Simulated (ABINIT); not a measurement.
# Beyond one shot: SiC (Moissanite), part 2 of 3

Aim: iterate the self-energy on SiC (Moissanite) and follow the gap from cycle to cycle.

ABINIT 10.8.3; PBE and many-body steps on it, plane waves. Known limits of the many-body steps: not at the basis limit; coarse k mesh.

So far. Step 5 (evGW0, cycle 1): Against G0W0 in ABINIT (3×3×1 mesh, 235 bands, screening to 155.1 eV, Godby-Needs plasmon pole), the gap moves by +0.108 eV. This first cycle still uses the starting levels; it takes the full correction, at all points of the mesh, and its linearised value is 3.434 eV, which differs from the one-shot value, so the two runs differ in points or set-up as well. Step 6 (evGW0, cycle 2): Against the cycle before, the gap moves by −0.031 eV.

**7. evGW0, cycle 3**

Level of this step: evGW0 on PBE, plane waves, norm-conserving pseudopotentials (ABINIT).

run.abi reads:

```
acell 3*1.0 Angstrom
rprim 
  3.081000000023 -0.000000000005 0.000000000000
  -1.540500000007 2.668224269083 0.000000000000
  0.000000000000 0.000000000000 15.124800000000
ntypat 2
znucl 14 6
natom 12
typat 1 1 1 1 1 1 2 2 2 2 2 2
xred 
  0.000000000000 0.000000000000 0.000000000000
  0.000000000000 0.000000000000 0.500000000000
  0.333333333333 0.666666666667 0.166400000000
  0.666666666667 0.333333333333 0.666400000000
  0.666666666667 0.333333333333 0.332900000000
  0.333333333333 0.666666666667 0.832900000000
  0.333333333333 0.666666666667 0.041200000000
  0.666666666667 0.333333333333 0.541200000000
  0.666666666667 0.333333333333 0.208000000000
  0.333333333333 0.666666666667 0.708000000000
  0.000000000000 0.000000000000 0.374600000000
  0.000000000000 0.000000000000 0.874600000000
pp_dirpath "pseudos"
pseudos "Si.upf, C.upf"
ecut 37
ngkpt 3 3 1
nshiftk 1
shiftk 0 0 0
kptopt 1
chksymbreak 0
istwfk *1
occopt 1
irdwfk 1
optdriver 4
nband 235
gwcalctyp 10
ecutsigx 37
symsigma 1
nkptgw 3
kptgw 
  0.0000000000 0.0000000000 0.0000000000
  0.3333333333 0.0000000000 0.0000000000
  0.3333333333 0.3333333333 0.0000000000
bdgw 
  1 37
  1 37
  1 37
ecuteps 5.7
irdscr 1
ppmodel 1
irdqps 1
indata_prefix "in"
outdata_prefix "out"
tmpdata_prefix "tmp"
```

Started as:

```sh
OMP_NUM_THREADS=1 mpirun -n 8 abinit run.abi > log
```

What it wrote:

```text
.Version 10.8.3 of ABINIT. v10.8.2 released Aug 2026.

 Symmetries : space group P6_3 m c (#186); Bravais hP (primitive hexag.)
[... echo of the input left out ...]
== DATASET  1 ==================================================================
-   mpi_nproc: 8, omp_nthreads: 1 (-1 if OMP is not activated)

--- !DatasetInfo
iteration_state: {dtset: 1, }
dimensions: {natom: 12, nkpt: 3, mband: 235, nsppol: 1, nspinor: 1, nspden: 1, mpw: 9084, }
cutoff_energies: {ecut:  37.0, pawecutdg:  -1.0, }
[...]
Convergence of QP corrections
 >>>>> For spin  1 <<<<<
.  kptgw no:  1; Maximum DeltaE = (   0.056  -0.053) for band index:  1
.  kptgw no:  2; Maximum DeltaE = (  -0.027  -0.012) for band index:  8
.  kptgw no:  3; Maximum DeltaE = (  -0.000   0.026) for band index:  2

== END DATASET(S) ==============================================================
================================================================================

 -outvars: echo values of variables after computation  --------
           etotal      0.0000000000E+00
            nband         235
             nkpt           3
          spgroup         186
 [... the other variables as echoed above ...]

 Calculation completed.
```

The job ended after 3.5 min (8 MPI ranks of Arm Neoverse V1, shared host; peak memory 3.6 GiB; 28 min of CPU time).

This step gave:

| Quantity | Value |
| --- | --- |
| quasiparticle gap on the points computed | 3.544 eV |
| gap of the density functional on the mesh | 2.813 eV |
| k of the valence top | 0, 0, 0 |
| k of the conduction bottom | 0.3333, 0, 0 |
| least direct quasiparticle gap on the computed points | 4.546 eV |

Against the cycle before, the gap moves by −0.003 eV.

**8. Screening, 3×3×1 mesh, 235 bands, screening to 155.1 eV**

This step: RPA screening on PBE, plane waves, norm-conserving pseudopotentials.

Changes to run.abi since step 7:

```diff
@@ -33,20 +33,13 @@
 irdwfk 1
-optdriver 4
+optdriver 3
 nband 235
+ecuteps 5.7
+inclvkb 2
+awtr 1
+symchi 1
 gwcalctyp 10
-ecutsigx 37
-symsigma 1
-nkptgw 3
-kptgw 
-  0.0000000000 0.0000000000 0.0000000000
-  0.3333333333 0.0000000000 0.0000000000
-  0.3333333333 0.3333333333 0.0000000000
-bdgw 
-  1 37
-  1 37
-  1 37
-ecuteps 5.7
-irdscr 1
-ppmodel 1
-irdqps 1
+mbpt_sciss 0.969 eV
+nqptdm 1
+qptdm 
+  0 0 0
 indata_prefix "in"
```

What it wrote:

```text
.Version 10.8.3 of ABINIT. v10.8.2 released Aug 2026.

 Symmetries : space group P6_3 m c (#186); Bravais hP (primitive hexag.)
[... echo of the input left out ...]
== DATASET  1 ==================================================================
-   mpi_nproc: 8, omp_nthreads: 1 (-1 if OMP is not activated)

--- !DatasetInfo
iteration_state: {dtset: 1, }
dimensions: {natom: 12, nkpt: 3, mband: 235, nsppol: 1, nspinor: 1, nspden: 1, mpw: 9084, }
cutoff_energies: {ecut:  37.0, pawecutdg:  -1.0, }
electrons: {nelect:   4.80000000E+01, charge:   0.00000000E+00, occopt:   1.00000000E+00, tsmear:   1.00000000E-02, }

 SCREENING: Calculation of the susceptibility and dielectric matrices

 Based on a program developped by R.W. Godby, V. Olevano, G. Onida, and L. Reining.
 Incorporated in ABINIT by V. Olevano, G.-M. Rignanese, and M. Torrent.
.Using double precision arithmetic ; gwpc =  8

[... cell and pseudopotentials left out ...]
--------------------------------------------------------------------------------

 ==== K-mesh for the wavefunctions ====
 Number of points in the irreducible wedge :     3
[... list of points left out ...]
 Together with 12 symmetry operations and time-reversal symmetry
 yields     9 points in the full Brillouin Zone.

 ==== Q-mesh for the screening function ====
 Number of points in the irreducible wedge :     3
[... list of points left out ...]
 Together with 12 symmetry operations and time-reversal symmetry
 yields     9 points in the full Brillouin Zone.

 setmesh: FFT mesh size selected  =    20x   20x  120
          total number of points  =        48000

 vcoul_init : cutoff-mode = AUXILIARY_FUNCTION
 q-points for optical limit:   1
     1)      0.000010    0.000020    0.000030

 Dielectric matrix will be calculated only for some
 selected q points provided by the user through the input variables
 nqptdm and qptdm

- screening: taking advantage of time-reversal symmetry
- Maximum band index for partially occupied states nbvw = 24
- Remaining bands to be divided among processors   nbcw = 211
- Number of bands treated by each node ~26

 rdqps: reading QP wavefunctions of the previous step
        looking for file in_QPS
 file not found, 1st iteration initialized with KS eigenelements

 screening : performing a first self-consistency
 update of the energies in W by a scissor operator
 applying a scissor operator of [eV] :   0.969

 Number of electrons calculated from density =   48.0000; Expected =   48.0000
 average of density, n =  0.057206
 r_s =    1.6100
 omega_plasma =   23.0715 [eV]

 calculating chi0 at frequencies [eV] :
  1    0.000000E+00    0.000000E+00
  2    0.000000E+00    2.307151E+01

--------------------------------------------------------------------------------
  q-point number  1        q = ( 0.000000, 0.000000, 0.000000) [r.l.u.]
--------------------------------------------------------------------------------
[... chi0 elements left out ...]
 For q-point:  0.000010 0.000020 0.000030
  dielectric constant =   8.7372
  dielectric constant without local fields =   9.4799

  Average fulfillment of the sum rule on Im[epsilon] for q-point    1 :     93.13  [%]
[... wings left out ...]
== END DATASET(S) ==============================================================
================================================================================

 -outvars: echo values of variables after computation  --------
           etotal      0.0000000000E+00
            nband         235
             nkpt           3
          spgroup         186
 [... the other variables as echoed above ...]

 Calculation completed.
```

Wall time 30 s (8 MPI ranks); peak memory 2.6 GiB.

Numbers from this step:

* ε∞ with local fields, on this mesh, along the program's q direction: 8.737
* the same without local fields: 9.480
* plasma frequency: 23.07 eV
* plane waves in the screening matrix: 553

This screening uses the functional's bands under a rigid shift, the mean opening of the cycle before.

**9. Screening, 3×3×1 mesh, 235 bands, screening to 155.1 eV**

This step: RPA screening on PBE from quasiparticle energies, plane waves, norm-conserving pseudopotentials.

Changes to run.abi since step 8:

```diff
@@ -39,7 +39,8 @@
 symchi 1
+irdqps 1
 gwcalctyp 10
-mbpt_sciss 0.969 eV
-nqptdm 1
+nqptdm 2
 qptdm 
-  0 0 0
+  0.3333333333 0.0000000000 0.0000000000
+  0.3333333333 0.3333333333 0.0000000000
 indata_prefix "in"
```

mrgscr.stdin reads:

```
2
merged
q0_SCR
out_SCR
1
```

Started as:

```sh
OMP_NUM_THREADS=1 mpirun -n 8 abinit run.abi > log; mrgscr < mrgscr.stdin
```

What it wrote:

```text
.Version 10.8.3 of ABINIT. v10.8.2 released Aug 2026.

 Symmetries : space group P6_3 m c (#186); Bravais hP (primitive hexag.)
[... echo of the input left out ...]
== DATASET  1 ==================================================================
-   mpi_nproc: 8, omp_nthreads: 1 (-1 if OMP is not activated)

--- !DatasetInfo
iteration_state: {dtset: 1, }
dimensions: {natom: 12, nkpt: 3, mband: 235, nsppol: 1, nspinor: 1, nspden: 1, mpw: 9084, }
cutoff_energies: {ecut:  37.0, pawecutdg:  -1.0, }
[...]
q-point number  2        q = ( 0.333333, 0.333333, 0.000000) [r.l.u.]
--------------------------------------------------------------------------------
[... chi0 elements left out ...]
  Average fulfillment of the sum rule on Im[epsilon] for q-point    3 :     84.34  [%]

== END DATASET(S) ==============================================================
================================================================================

 -outvars: echo values of variables after computation  --------
           etotal      0.0000000000E+00
            nband         235
             nkpt           3
          spgroup         186
 [... the other variables as echoed above ...]

 Calculation completed.
```

Elapsed: 16 s, on 8 MPI ranks; peak memory 1.7 GiB.

This step gave:

```
plasma frequency                    : 23.07 eV
plane waves in the screening matrix : 553
```

This screening reads the quasiparticle levels of the cycle before.

**10. evGW, cycle 1**

This step: evGW on PBE, plane waves, norm-conserving pseudopotentials.

Changes to run.abi since step 9:

```diff
@@ -33,14 +33,20 @@
 irdwfk 1
-optdriver 3
+optdriver 4
 nband 235
-ecuteps 5.7
-inclvkb 2
-awtr 1
-symchi 1
-irdqps 1
 gwcalctyp 10
-nqptdm 2
-qptdm 
+ecutsigx 37
+symsigma 1
+nkptgw 3
+kptgw 
+  0.0000000000 0.0000000000 0.0000000000
   0.3333333333 0.0000000000 0.0000000000
   0.3333333333 0.3333333333 0.0000000000
+bdgw 
+  1 37
+  1 37
+  1 37
+ecuteps 5.7
+irdscr 1
+ppmodel 1
+irdqps 1
 indata_prefix "in"
```

Started as:

```sh
OMP_NUM_THREADS=1 mpirun -n 8 abinit run.abi > log
```

What it wrote:

```text
.Version 10.8.3 of ABINIT. v10.8.2 released Aug 2026.

 Symmetries : space group P6_3 m c (#186); Bravais hP (primitive hexag.)
[... echo of the input left out ...]
== DATASET  1 ==================================================================
-   mpi_nproc: 8, omp_nthreads: 1 (-1 if OMP is not activated)

--- !DatasetInfo
iteration_state: {dtset: 1, }
dimensions: {natom: 12, nkpt: 3, mband: 235, nsppol: 1, nspinor: 1, nspden: 1, mpw: 9084, }
cutoff_energies: {ecut:  37.0, pawecutdg:  -1.0, }
[...]
Convergence of QP corrections
 >>>>> For spin  1 <<<<<
.  kptgw no:  1; Maximum DeltaE = (  -0.294   0.018) for band index:  1
.  kptgw no:  2; Maximum DeltaE = (  -0.245   0.015) for band index:  2
.  kptgw no:  3; Maximum DeltaE = (  -0.217  -0.003) for band index:  3

== END DATASET(S) ==============================================================
================================================================================

 -outvars: echo values of variables after computation  --------
           etotal      0.0000000000E+00
            nband         235
             nkpt           3
          spgroup         186
 [... the other variables as echoed above ...]

 Calculation completed.
```

Run time: 3.6 min. Hardware: 8 MPI ranks; peak memory 3.6 GiB.

This step gave:

- quasiparticle gap on the points computed: 3.693 eV
- gap of the density functional on the mesh: 2.813 eV
- k of the valence top: 0, 0, 0
- k of the conduction bottom: 0.3333, 0, 0
- least direct quasiparticle gap on the computed points: 4.707 eV

Against G0W0 in ABINIT (3×3×1 mesh, 235 bands, screening to 155.1 eV, Godby-Needs plasmon pole), the gap moves by +0.223 eV.

**11. Screening, 3×3×1 mesh, 235 bands, screening to 155.1 eV**

This step: RPA screening on PBE, plane waves, norm-conserving pseudopotentials.

Changes to run.abi since step 10:

```diff
@@ -33,20 +33,13 @@
 irdwfk 1
-optdriver 4
+optdriver 3
 nband 235
+ecuteps 5.7
+inclvkb 2
+awtr 1
+symchi 1
 gwcalctyp 10
-ecutsigx 37
-symsigma 1
-nkptgw 3
-kptgw 
-  0.0000000000 0.0000000000 0.0000000000
-  0.3333333333 0.0000000000 0.0000000000
-  0.3333333333 0.3333333333 0.0000000000
-bdgw 
-  1 37
-  1 37
-  1 37
-ecuteps 5.7
-irdscr 1
-ppmodel 1
-irdqps 1
+mbpt_sciss 1.134 eV
+nqptdm 1
+qptdm 
+  0 0 0
 indata_prefix "in"
```

What it wrote:

```text
.Version 10.8.3 of ABINIT. v10.8.2 released Aug 2026.

 Symmetries : space group P6_3 m c (#186); Bravais hP (primitive hexag.)
[... echo of the input left out ...]
== DATASET  1 ==================================================================
-   mpi_nproc: 8, omp_nthreads: 1 (-1 if OMP is not activated)

--- !DatasetInfo
iteration_state: {dtset: 1, }
dimensions: {natom: 12, nkpt: 3, mband: 235, nsppol: 1, nspinor: 1, nspden: 1, mpw: 9084, }
cutoff_energies: {ecut:  37.0, pawecutdg:  -1.0, }
[...]
[... chi0 elements left out ...]
 For q-point:  0.000010 0.000020 0.000030
  dielectric constant =   8.5836
  dielectric constant without local fields =   9.3020

  Average fulfillment of the sum rule on Im[epsilon] for q-point    1 :     94.17  [%]
[... wings left out ...]
== END DATASET(S) ==============================================================
================================================================================

 -outvars: echo values of variables after computation  --------
           etotal      0.0000000000E+00
            nband         235
             nkpt           3
          spgroup         186
 [... the other variables as echoed above ...]

 Calculation completed.
```

Run time: 30 s. Hardware: 8 MPI ranks; peak memory 2.6 GiB; 3.9 min of CPU time.

Numbers from this step:

```
ε∞ with local fields, on this mesh, along the program's q direction : 8.584
the same without local fields                                       : 9.302
plasma frequency                                                    : 23.07 eV
plane waves in the screening matrix                                 : 553
```

This screening uses the functional's bands under a rigid shift, the mean opening of the cycle before.

**12. Screening, 3×3×1 mesh, 235 bands, screening to 155.1 eV**

This step: RPA screening on PBE from quasiparticle energies, plane waves, norm-conserving pseudopotentials.

Changes to run.abi since step 11:

```diff
@@ -39,7 +39,8 @@
 symchi 1
+irdqps 1
 gwcalctyp 10
-mbpt_sciss 1.134 eV
-nqptdm 1
+nqptdm 2
 qptdm 
-  0 0 0
+  0.3333333333 0.0000000000 0.0000000000
+  0.3333333333 0.3333333333 0.0000000000
 indata_prefix "in"
```

mrgscr.stdin is that of step 9.

Started as:

```sh
OMP_NUM_THREADS=1 mpirun -n 8 abinit run.abi > log; mrgscr < mrgscr.stdin
```

What it wrote:

```text
.Version 10.8.3 of ABINIT. v10.8.2 released Aug 2026.

 Symmetries : space group P6_3 m c (#186); Bravais hP (primitive hexag.)
[... echo of the input left out ...]
== DATASET  1 ==================================================================
-   mpi_nproc: 8, omp_nthreads: 1 (-1 if OMP is not activated)

--- !DatasetInfo
iteration_state: {dtset: 1, }
dimensions: {natom: 12, nkpt: 3, mband: 235, nsppol: 1, nspinor: 1, nspden: 1, mpw: 9084, }
cutoff_energies: {ecut:  37.0, pawecutdg:  -1.0, }
[...]
q-point number  2        q = ( 0.333333, 0.333333, 0.000000) [r.l.u.]
--------------------------------------------------------------------------------
[... chi0 elements left out ...]
  Average fulfillment of the sum rule on Im[epsilon] for q-point    3 :     84.92  [%]

== END DATASET(S) ==============================================================
================================================================================

 -outvars: echo values of variables after computation  --------
           etotal      0.0000000000E+00
            nband         235
             nkpt           3
          spgroup         186
 [... the other variables as echoed above ...]

 Calculation completed.
```

Elapsed: 16 s, on 8 MPI ranks; peak memory 1.7 GiB; 2.1 min of CPU time.

Numbers from this step:

| Item | Value |
| --- | --- |
| plasma frequency | 23.07 eV |
| plane waves in the screening matrix | 553 |

This screening reads the quasiparticle levels of the cycle before.

**13. evGW, cycle 2**

This step: evGW on PBE, plane waves, norm-conserving pseudopotentials.

Changes to run.abi since step 12:

```diff
@@ -33,14 +33,20 @@
 irdwfk 1
-optdriver 3
+optdriver 4
 nband 235
-ecuteps 5.7
-inclvkb 2
-awtr 1
-symchi 1
-irdqps 1
 gwcalctyp 10
-nqptdm 2
-qptdm 
+ecutsigx 37
+symsigma 1
+nkptgw 3
+kptgw 
+  0.0000000000 0.0000000000 0.0000000000
   0.3333333333 0.0000000000 0.0000000000
   0.3333333333 0.3333333333 0.0000000000
+bdgw 
+  1 37
+  1 37
+  1 37
+ecuteps 5.7
+irdscr 1
+ppmodel 1
+irdqps 1
 indata_prefix "in"
```

Started as:

```sh
OMP_NUM_THREADS=1 mpirun -n 8 abinit run.abi > log
```

What it wrote:

```text
.Version 10.8.3 of ABINIT. v10.8.2 released Aug 2026.

 Symmetries : space group P6_3 m c (#186); Bravais hP (primitive hexag.)
[... echo of the input left out ...]
== DATASET  1 ==================================================================
-   mpi_nproc: 8, omp_nthreads: 1 (-1 if OMP is not activated)

--- !DatasetInfo
iteration_state: {dtset: 1, }
dimensions: {natom: 12, nkpt: 3, mband: 235, nsppol: 1, nspinor: 1, nspden: 1, mpw: 9084, }
cutoff_energies: {ecut:  37.0, pawecutdg:  -1.0, }
[...]
Convergence of QP corrections
 >>>>> For spin  1 <<<<<
.  kptgw no:  1; Maximum DeltaE = (   0.071  -0.041) for band index:  2
.  kptgw no:  2; Maximum DeltaE = (   0.010   0.015) for band index:  5
.  kptgw no:  3; Maximum DeltaE = (  -0.004   0.022) for band index:  3

== END DATASET(S) ==============================================================
================================================================================

 -outvars: echo values of variables after computation  --------
           etotal      0.0000000000E+00
            nband         235
             nkpt           3
          spgroup         186
 [... the other variables as echoed above ...]

 Calculation completed.
```

The job ended after 3.5 min (8 MPI ranks; peak memory 3.6 GiB).

Numbers from this step:

```yaml
quasiparticle_gap_on_the_points_computed: 3.705 eV
gap_of_the_density_functional_on_the_mesh: 2.813 eV
k_of_the_valence_top: 0, 0, 0
k_of_the_conduction_bottom: 0.3333, 0, 0
least_direct_quasiparticle_gap_on_the_computed_points: 4.721 eV
```

Against the cycle before, the gap moves by +0.012 eV.

**14. Screening, 3×3×1 mesh, 235 bands, screening to 155.1 eV**

This step: RPA screening on PBE, plane waves, norm-conserving pseudopotentials.

Changes to run.abi since step 13:

```diff
@@ -33,20 +33,13 @@
 irdwfk 1
-optdriver 4
+optdriver 3
 nband 235
+ecuteps 5.7
+inclvkb 2
+awtr 1
+symchi 1
 gwcalctyp 10
-ecutsigx 37
-symsigma 1
-nkptgw 3
-kptgw 
-  0.0000000000 0.0000000000 0.0000000000
-  0.3333333333 0.0000000000 0.0000000000
-  0.3333333333 0.3333333333 0.0000000000
-bdgw 
-  1 37
-  1 37
-  1 37
-ecuteps 5.7
-irdscr 1
-ppmodel 1
-irdqps 1
+mbpt_sciss 1.147 eV
+nqptdm 1
+qptdm 
+  0 0 0
 indata_prefix "in"
```

What it wrote:

```text
.Version 10.8.3 of ABINIT. v10.8.2 released Aug 2026.

 Symmetries : space group P6_3 m c (#186); Bravais hP (primitive hexag.)
[... echo of the input left out ...]
== DATASET  1 ==================================================================
-   mpi_nproc: 8, omp_nthreads: 1 (-1 if OMP is not activated)

--- !DatasetInfo
iteration_state: {dtset: 1, }
dimensions: {natom: 12, nkpt: 3, mband: 235, nsppol: 1, nspinor: 1, nspden: 1, mpw: 9084, }
cutoff_energies: {ecut:  37.0, pawecutdg:  -1.0, }
[...]
[... chi0 elements left out ...]
 For q-point:  0.000010 0.000020 0.000030
  dielectric constant =   8.5718
  dielectric constant without local fields =   9.2884

  Average fulfillment of the sum rule on Im[epsilon] for q-point    1 :     94.25  [%]
[... wings left out ...]
== END DATASET(S) ==============================================================
================================================================================

 -outvars: echo values of variables after computation  --------
           etotal      0.0000000000E+00
            nband         235
             nkpt           3
          spgroup         186
 [... the other variables as echoed above ...]

 Calculation completed.
```

Elapsed: 29 s, on 8 MPI ranks; peak memory 2.6 GiB; 3.9 min of CPU time.

Numbers from this step:

```yaml
eps_infinity_with_local_fields_on_this_mesh_along_the_program_s_q_direction: 8.572
the_same_without_local_fields: 9.288
plasma_frequency: 23.07 eV
plane_waves_in_the_screening_matrix: 553
```

This screening uses the functional's bands under a rigid shift, the mean opening of the cycle before.

(Part 2 of 3 ends here.)

[Paths, hosts, dates, memory and timing lines, banners, echoed tables and standing remarks are left out of the program output.]

[Logs are printed without paths, hosts, clocks, repeated set-up lines and the standing remarks that a program may print on its own settings, such as how far it seeks lower states.]

[Runs of the session that timed out or met a known fault of the program may be left out.]

[Hosts, paths, dates, database ids (printed as entryN), source tags and the programs' standing remarks are cut or masked in the printed files.]

[G0W0 gaps are taken among the corrected bands and points alone; a level outside them can change the order at an edge.]

[Where the unnamed code stands beside ABINIT at settings called matched, ABINIT's density can come from a denser mesh and the files from another edition; pairs whose starting gaps differed by over 0.03 eV were left out, so agreement reads better than it is.]
